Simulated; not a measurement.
# Charge state +1 of Cu_Zr in ZrO2 (P2_1/c)

One charge state (+1) of a substitutional impurity in ZrO2 (P2_1/c), run in a cell of 96 host atoms with 1 Zr taken out and 1 Cu put in.

Main program and level: unnamed code; plane-wave PAW DFT, r2SCAN and PBEsol; relaxation and single points of a defect supercell at fixed charge in a uniform background.

Most raw output is cut from this account.

## (1) Set-up

The cell holds 96 atoms: 31 Zr, 64 O and 1 Cu. Cell: a = 10.304 Å, b = 10.454 Å, c = 10.658 Å, α = 90.0°, β = 99.4°, γ = 90.0°. It derives from ZrO2 (space group P2_1/c). Nearest the centre at fractional (0.638, 0.521, 0.605): Cu88 at 0.00 Å, O90 at 2.05 Å, O24 at 2.07 Å, O68 at 2.15 Å, O77 at 2.16 Å, O91 at 2.17 Å, O93 at 2.26 Å, O58 at 2.27 Å. The cell carries charge +1.

The host's dielectric constants go in as inputs: principal values (4.99, 5.46, 5.48) for the electrons alone, principal values (17.55, 22.75, 24.92) with the ions, computed on the host (DFPT, PBEsol, on the r2SCAN cell), and a cell off the functional's own equilibrium shifts the ionic part.

The cell's shortest repeat is 10.3 Å.

## (2) Geometry, r2SCAN

Each atom starts 0.05 Å or so off its site in a random direction. Forces are taken at one point at (¼, ¼, ¼). The cell holds 1 electron fewer than the neutral one, with a uniform background that keeps it neutral on the whole.

qp1.relax/input.yaml reads:

```yaml
crystal:
  lattice:
    - [10.30448712, 0.0, 0.00352834]
    - [0.0, 10.45403705, 0.0]
    - [-1.74354127, 0.0, 10.51483505]
  atoms:
    - { symbol: Zr, position: [0.36192815, 0.47894413, 0.39512011] }
    - { symbol: Zr, position: [0.36192815, 0.27105587, 0.14512011] }
[... 7 atom lines left out ...]
    - { symbol: O, position: [0.22480158, 0.37131398, 0.48895345] }
    - { symbol: O, position: [0.4653976, 0.33315554, 0.32798761] }
[... 1 atom line left out ...]
    - { symbol: Zr, position: [0.36192815, 0.47894413, 0.89512011] }
    - { symbol: Zr, position: [0.36192815, 0.27105587, 0.64512011] }
[... 8 atom lines left out ...]
    - { symbol: O, position: [0.4653976, 0.33315554, 0.82798761] }
    - { symbol: O, position: [0.4653976, 0.41684446, 0.57798761] }
[... 4 atom lines left out ...]
    - { symbol: O, position: [0.0346024, 0.58315554, 0.42201239] }
[... 3 atom lines left out ...]
    - { symbol: O, position: [0.27519842, 0.62131398, 0.26104655] }
[... 1 atom line left out ...]
    - { symbol: O, position: [0.4653976, 0.83315554, 0.32798761] }
[... 2 atom lines left out ...]
    - { symbol: Zr, position: [0.36192815, 0.77105587, 0.64512011] }
[... 2 atom lines left out ...]
    - { symbol: O, position: [0.0346024, 0.58315554, 0.92201239] }
    - { symbol: O, position: [0.0346024, 0.66684446, 0.67201239] }
    - { symbol: O, position: [0.27519842, 0.62868602, 0.51104655] }
[... 1 atom line left out ...]
    - { symbol: O, position: [0.27519842, 0.62131398, 0.76104655] }
[... 1 atom line left out ...]
    - { symbol: O, position: [0.4653976, 0.83315554, 0.82798761] }
    - { symbol: O, position: [0.4653976, 0.91684446, 0.57798761] }
    - { symbol: Zr, position: [0.86192815, 0.47894413, 0.39512011] }
[... 1 atom line left out ...]
    - { symbol: Zr, position: [0.63807185, 0.22894413, 0.35487989] }
[... 4 atom lines left out ...]
    - { symbol: O, position: [0.72480158, 0.37868602, 0.23895345] }
[... 1 atom line left out ...]
    - { symbol: O, position: [0.72480158, 0.37131398, 0.48895345] }
[... 2 atom lines left out ...]
    - { symbol: Zr, position: [0.86192815, 0.47894413, 0.89512011] }
    - { symbol: Zr, position: [0.86192815, 0.27105587, 0.64512011] }
    - { symbol: Zr, position: [0.63807185, 0.22894413, 0.85487989] }
[... 2 atom lines left out ...]
    - { symbol: O, position: [0.5346024, 0.16684446, 0.67201239] }
    - { symbol: O, position: [0.77519842, 0.12868602, 0.51104655] }
    - { symbol: O, position: [0.72480158, 0.37868602, 0.73895345] }
    - { symbol: O, position: [0.77519842, 0.12131398, 0.76104655] }
    - { symbol: O, position: [0.72480158, 0.37131398, 0.98895345] }
    - { symbol: O, position: [0.9653976, 0.33315554, 0.82798761] }
    - { symbol: O, position: [0.9653976, 0.41684446, 0.57798761] }
[... 2 atom lines left out ...]
    - { symbol: Zr, position: [0.63807185, 0.72894413, 0.35487989] }
[... 1 atom line left out ...]
    - { symbol: O, position: [0.5346024, 0.58315554, 0.42201239] }
    - { symbol: O, position: [0.5346024, 0.66684446, 0.17201239] }
    - { symbol: O, position: [0.77519842, 0.62868602, 0.01104655] }
[... 1 atom line left out ...]
    - { symbol: O, position: [0.77519842, 0.62131398, 0.26104655] }
    - { symbol: O, position: [0.72480158, 0.87131398, 0.48895345] }
[... 3 atom lines left out ...]
    - { symbol: Zr, position: [0.86192815, 0.77105587, 0.64512011] }
    - { symbol: Zr, position: [0.63807185, 0.72894413, 0.85487989] }
    - { symbol: Cu, position: [0.63807185, 0.52105587, 0.60487989] }
    - { symbol: O, position: [0.5346024, 0.58315554, 0.92201239] }
    - { symbol: O, position: [0.5346024, 0.66684446, 0.67201239] }
    - { symbol: O, position: [0.77519842, 0.62868602, 0.51104655] }
    - { symbol: O, position: [0.72480158, 0.87868602, 0.73895345] }
    - { symbol: O, position: [0.77519842, 0.62131398, 0.76104655] }
[... 2 atom lines left out ...]
    - { symbol: O, position: [0.9653976, 0.91684446, 0.57798761] }
  host:
    repeats: [2, 2, 2]
    atoms:
      - { symbol: Zr, position: [0.7238563, 0.95788826, 0.79024022] }
      - { symbol: Zr, position: [0.7238563, 0.54211174, 0.29024022] }
      # ... 10 more atoms of the perfect host
total_charge: 1
basis:
  ecutwfc: 500
  xc_grid: 2
hamiltonian:
  xc: r2scan
  pseudopotentials: { kind: paw, paw: { folder: soft_1 } }
kpoints:
  mp_grid: { grid: [1, 1, 1], shift: [0.25, 0.25, 0.25] }
scf:
  occupations: { method: fixed }
  max_iter: 60
output:
  forces: true
  charged_corrections:
    epsilon: [[5.41, 0.0, 0.17], [0.0, 5.46, 0.0], [0.17, 0.0, 5.06]]
    static_epsilon: [[24.57, 0.0, 1.56], [0.0, 22.75, 0.0], [1.56, 0.0, 17.9]]
    defect_position: [0.638072, 0.521056, 0.60488]
relax:
  f_tol: 0.02
  max_steps: 80
  random_displacement: { amplitude: 0.05, seed: 8537 }
checkpoint:
  write: "../qp1.relax.run"
  compress: false
  write_wavefunctions: true
  write_every: 100000
```

Started as:

```console
$ dft run input.yaml --threads 5 --pin off --max-ram 37683MiB --backend cuda --events-out ev --progress --plain --runs-dir out
```

The job ended after 22 s (1 × NVIDIA H100 80GB HBM3 with 5 threads of AMD EPYC 7R13 (Zen 3), shared host; peak memory 2.2 GiB).

Step by step:

| step | energy less that of the first step (eV) | largest force component (eV/Å) |
| --- | --- | --- |
| 1 | 0.0000 | 2.2583 |
| 2 | -1.6509 | 1.3408 |
| 3 | -2.7304 | 0.6292 |
| 4 | -2.9080 | 0.4393 |
| 5 | -2.9708 | 0.3812 |
| 6 | -2.9757 | 0.3725 |
| 7 | -2.9993 | 0.0902 |
| 8 | -3.0000 | 0.0751 |
| 9 | -3.0024 | 0.0255 |
| 10 | -3.0027 | 0.0114 |

The atoms that moved most (Å, from the sites as typed, ahead of the random displacement, the mean shift of all atoms taken out):

| atom | dx | dy | dz | length |
| --- | --- | --- | --- | --- |
| O93 | 0.168 | 0.204 | 0.222 | 0.345 |
| Cu88 | -0.106 | -0.110 | -0.272 | 0.312 |
| O68 | -0.014 | 0.204 | -0.090 | 0.223 |
| O91 | -0.143 | -0.105 | 0.124 | 0.216 |
| O90 | 0.131 | -0.145 | -0.065 | 0.206 |
| O78 | -0.061 | -0.100 | 0.122 | 0.169 |
| O58 | -0.122 | 0.038 | 0.028 | 0.131 |
| O47 | 0.072 | -0.035 | -0.098 | 0.127 |

The largest force component ends at 0.0114 eV/Å, within the tolerance of 0.02 eV/Å. The energy fell by 3.00 eV, counted from the randomly displaced start.

Neighbours of Cu88 at the end:

| atom | distance (Å) |
| --- | --- |
| O24 | 1.865 |
| O77 | 1.887 |
| O90 | 1.987 |
| O91 | 1.999 |
| O58 | 2.005 |
| O68 | 2.117 |
| O93 | 2.902 |
| Zr1 | 3.147 |

## (3) Single point on the relaxed structure

The relaxed structure is kept and the sampling changed to a 2×2×2 shifted mesh. This run also reports how far each state near the gap is spread.

The sampling is now a 2×2×2 shifted mesh.

qp1.point/input.yaml reads:

```yaml
crystal:
  checkpoint: "../qp1.relax.run"
  host: checkpoint
total_charge: 1
basis:
  ecutwfc: 500
  xc_grid: 2
hamiltonian:
  xc: r2scan
  pseudopotentials: { kind: paw, paw: { folder: soft_1 } }
kpoints:
  mp_grid: { grid: [2, 2, 2], shift: [0.5, 0.5, 0.5] }
scf:
  occupations: { method: fermi_dirac, width: 0.01 }
  max_iter: 60
output:
  forces: true
  eigenvalues: true
  charged_corrections:
    epsilon: [[5.41, 0.0, 0.17], [0.0, 5.46, 0.0], [0.17, 0.0, 5.06]]
    static_epsilon: [[24.57, 0.0, 1.56], [0.0, 22.75, 0.0], [1.56, 0.0, 17.9]]
    defect_position: [0.638072, 0.521056, 0.60488]
  eigenstates: { localisation: true }
  populations: true
checkpoint:
  read: "../qp1.relax.run"
  write: "../qp1.point.run"
  compress: false
  write_wavefunctions: false
  write_every: 100000
```

The job ended after 12 s (1 × NVIDIA H100 80GB HBM3 with 5 threads; peak memory 3.2 GiB; 41 s of CPU time).

Under r2SCAN at a 2×2×2 shifted mesh the largest force component on this structure is 0.02 eV/Å.

From eigenstates.tsv, first k-point; energies on the run's zero. The participation number counts the atoms that a state is spread over, of 96; bands count from 0.

| spin | band | energy (eV) | occupation | participation | largest share on | share |
| --- | --- | --- | --- | --- | --- | --- |
| both | 381 | 9.487 | 2.00 | 41.0 | O90 | 0.07 |
| both | 382 | 9.518 | 2.00 | 45.1 | O90 | 0.08 |
| both | 383 | 9.564 | 2.00 | 39.0 | O18 | 0.07 |
| both | 384 | 9.678 | 2.00 | 15.6 | O93 | 0.21 |
| both | 385 | 9.736 | 2.00 | 21.6 | O90 | 0.14 |
| both | 386 | 9.823 | 2.00 | 21.3 | O95 | 0.11 |
| both | 387 | 10.038 | 0.00 | 7.3 | Cu88 | 0.27 |
| both | 388 | 10.207 | 0.00 | 6.4 | Cu88 | 0.30 |
| both | 389 | 14.156 | 0.00 | 56.9 | Zr49 | 0.04 |
| both | 390 | 14.273 | 0.00 | 57.1 | Zr14 | 0.04 |
| both | 391 | 14.358 | 0.00 | 59.9 | Zr51 | 0.03 |

Under r2SCAN at the first k-point of a 2×2×2 shifted mesh, the highest filled state is spread over 21 of 96 atoms, and the lowest empty one, 0.21 eV above it, is spread over 7 of 96 atoms.

Löwdin populations of the atoms near the centre, and their excess over far atoms of the same element, which can also hold differences between inequivalent host sites (the log counts sites from 0):

| atom | distance from the centre (Å) | electrons | excess |
| --- | --- | --- | --- |
| Cu88 | 0.31 | 17.471 | - |
| O90 | 1.85 | 6.695 | -0.027 |
| O68 | 1.95 | 6.728 | 0.006 |
| O91 | 1.96 | 6.731 | 0.009 |
| O24 | 2.04 | 6.673 | -0.049 |
| O77 | 2.13 | 6.630 | -0.092 |
| O58 | 2.17 | 6.718 | -0.004 |
| O93 | 2.60 | 6.692 | -0.030 |

## (4) Single point on the relaxed structure, PBEsol

PBEsol on the same structure is run to see how far the result rests on the functional, though not on the errors that semilocal functionals share; the sampling changes too, to one point at (¼, ¼, ¼), so differences hold both changes. This run also reports how far each state near the gap is spread.

The sampling is now one point at (¼, ¼, ¼).

qp1.pbesol/input.yaml reads:

```yaml
crystal:
  checkpoint: "../qp1.relax.run"
  host: checkpoint
total_charge: 1
basis:
  ecutwfc: 420
  xc_grid: 2
hamiltonian:
  xc: pbesol
  pseudopotentials: { kind: paw, paw: { folder: soft_1 }, xc_functional: pbe }
kpoints:
  mp_grid: { grid: [1, 1, 1], shift: [0.25, 0.25, 0.25] }
scf:
  occupations: { method: fermi_dirac, width: 0.01 }
  max_iter: 60
output:
  forces: true
  eigenvalues: true
  charged_corrections:
    epsilon: [[5.41, 0.0, 0.17], [0.0, 5.46, 0.0], [0.17, 0.0, 5.06]]
    static_epsilon: [[24.57, 0.0, 1.56], [0.0, 22.75, 0.0], [1.56, 0.0, 17.9]]
    defect_position: [0.638072, 0.521056, 0.60488]
  eigenstates: { localisation: true }
  populations: true
checkpoint:
  write: "../qp1.pbesol.run"
  compress: false
  write_wavefunctions: false
  write_every: 100000
```

It took 4.9 s on 1 × NVIDIA H100 80GB HBM3 with 5 threads; peak memory 1.5 GiB; 9.9 s of CPU time.

Under PBEsol at one point at (¼, ¼, ¼) the largest force component on this structure is 0.24 eV/Å, so it isn't at rest in these settings.

Under PBEsol at one point at (¼, ¼, ¼), the highest filled state is spread over 25 of 96 atoms, and the lowest empty one, 0.15 eV above it, is spread over 8 of 96 atoms.

From the caveats of place-levels on the r2SCAN run of this state at a 2×2×2 shifted mesh, each cut to its opening words:

- charge +1: the far atoms show a dipole or second moment of the defect's charge, for which the correction takes or leaves out 0.111 eV: further moments aren't read, and [...]
- charge +1: its displacements don't fall off away from the defect: farther atoms stand 0.031 Å off the host's places

## (5) Outcome

| Item | Value |
| --- | --- |
| charge | +1 |
| total moment | none, the run has no spin polarisation |
| energy over the lowest state of this charge, uncorrected | 0.14 eV |
| energy gained in the first finished relaxation of this state as set up | 3.00 eV, from the randomly displaced start |
| largest displacement from the ideal sites (r2SCAN) | 0.35 Å |
| neighbours of Cu88 (r2SCAN) | O 1.87, O 1.89, O 1.99, O 2.00, O 2.00, O 2.12 Å |
| move of Cu88 off its site | 0.31 Å |
| highest filled state at the first k-point (r2SCAN, 2×2×2 shifted mesh) | spread over 21 of 96 atoms |
| lowest empty state at the first k-point (r2SCAN, 2×2×2 shifted mesh) | 0.21 eV above it, spread over 7 of 96 atoms |
| highest filled state at the first k-point (PBEsol, one point at (¼, ¼, ¼)) | spread over 25 of 96 atoms |
| lowest empty state at the first k-point (PBEsol, one point at (¼, ¼, ¼)) | 0.15 eV above it, spread over 8 of 96 atoms |

What this shows: At charge +1 the cell relaxes by 3.00 eV from its start (a figure that depends in part on that start) in its first finished relaxation; after the last one (r2SCAN) atoms stand up to 0.35 Å from the ideal sites; at the first k-point (r2SCAN, 2×2×2 shifted mesh) the highest filled state is spread over 21 of 96 atoms and the lowest empty one lies 0.21 eV above it. place-levels (r2SCAN) holds charge +1 at 2 μB (lowest), 4 μB (0.08 eV over the lowest) and 0 μB (0.14 eV over the lowest), and puts (+1/0) at 0.00 eV above the valence top, with a gap of 4.16 eV. Another run of this charge, with another spin or start, lies 0.14 eV lower under r2SCAN at a 2×2×2 shifted mesh, a margin that sampling or further relaxation can turn. The energy fell by 3.003 eV from the randomly displaced start; against the sites as typed, O93 ends farthest off, by 0.35 Å, once the mean shift is taken out. Limits (r2SCAN results): r2SCAN makes the gap too small and tends to spread out bound carriers.

[Logs are printed without paths, hosts, clocks, repeated set-up lines and the standing remarks that a program may print on its own settings, such as how far it seeks lower states.]

[Hosts, paths, dates, database ids (printed as entryN), source tags and the programs' standing remarks are cut or masked in the printed files.]

[A defect's name tells the site on which it was built; relaxed atoms can leave that site.]

[For some hosts the program warned that the k-mesh of the response run may be too coarse for force constants and the static dielectric constant; such warnings are not shown here.]
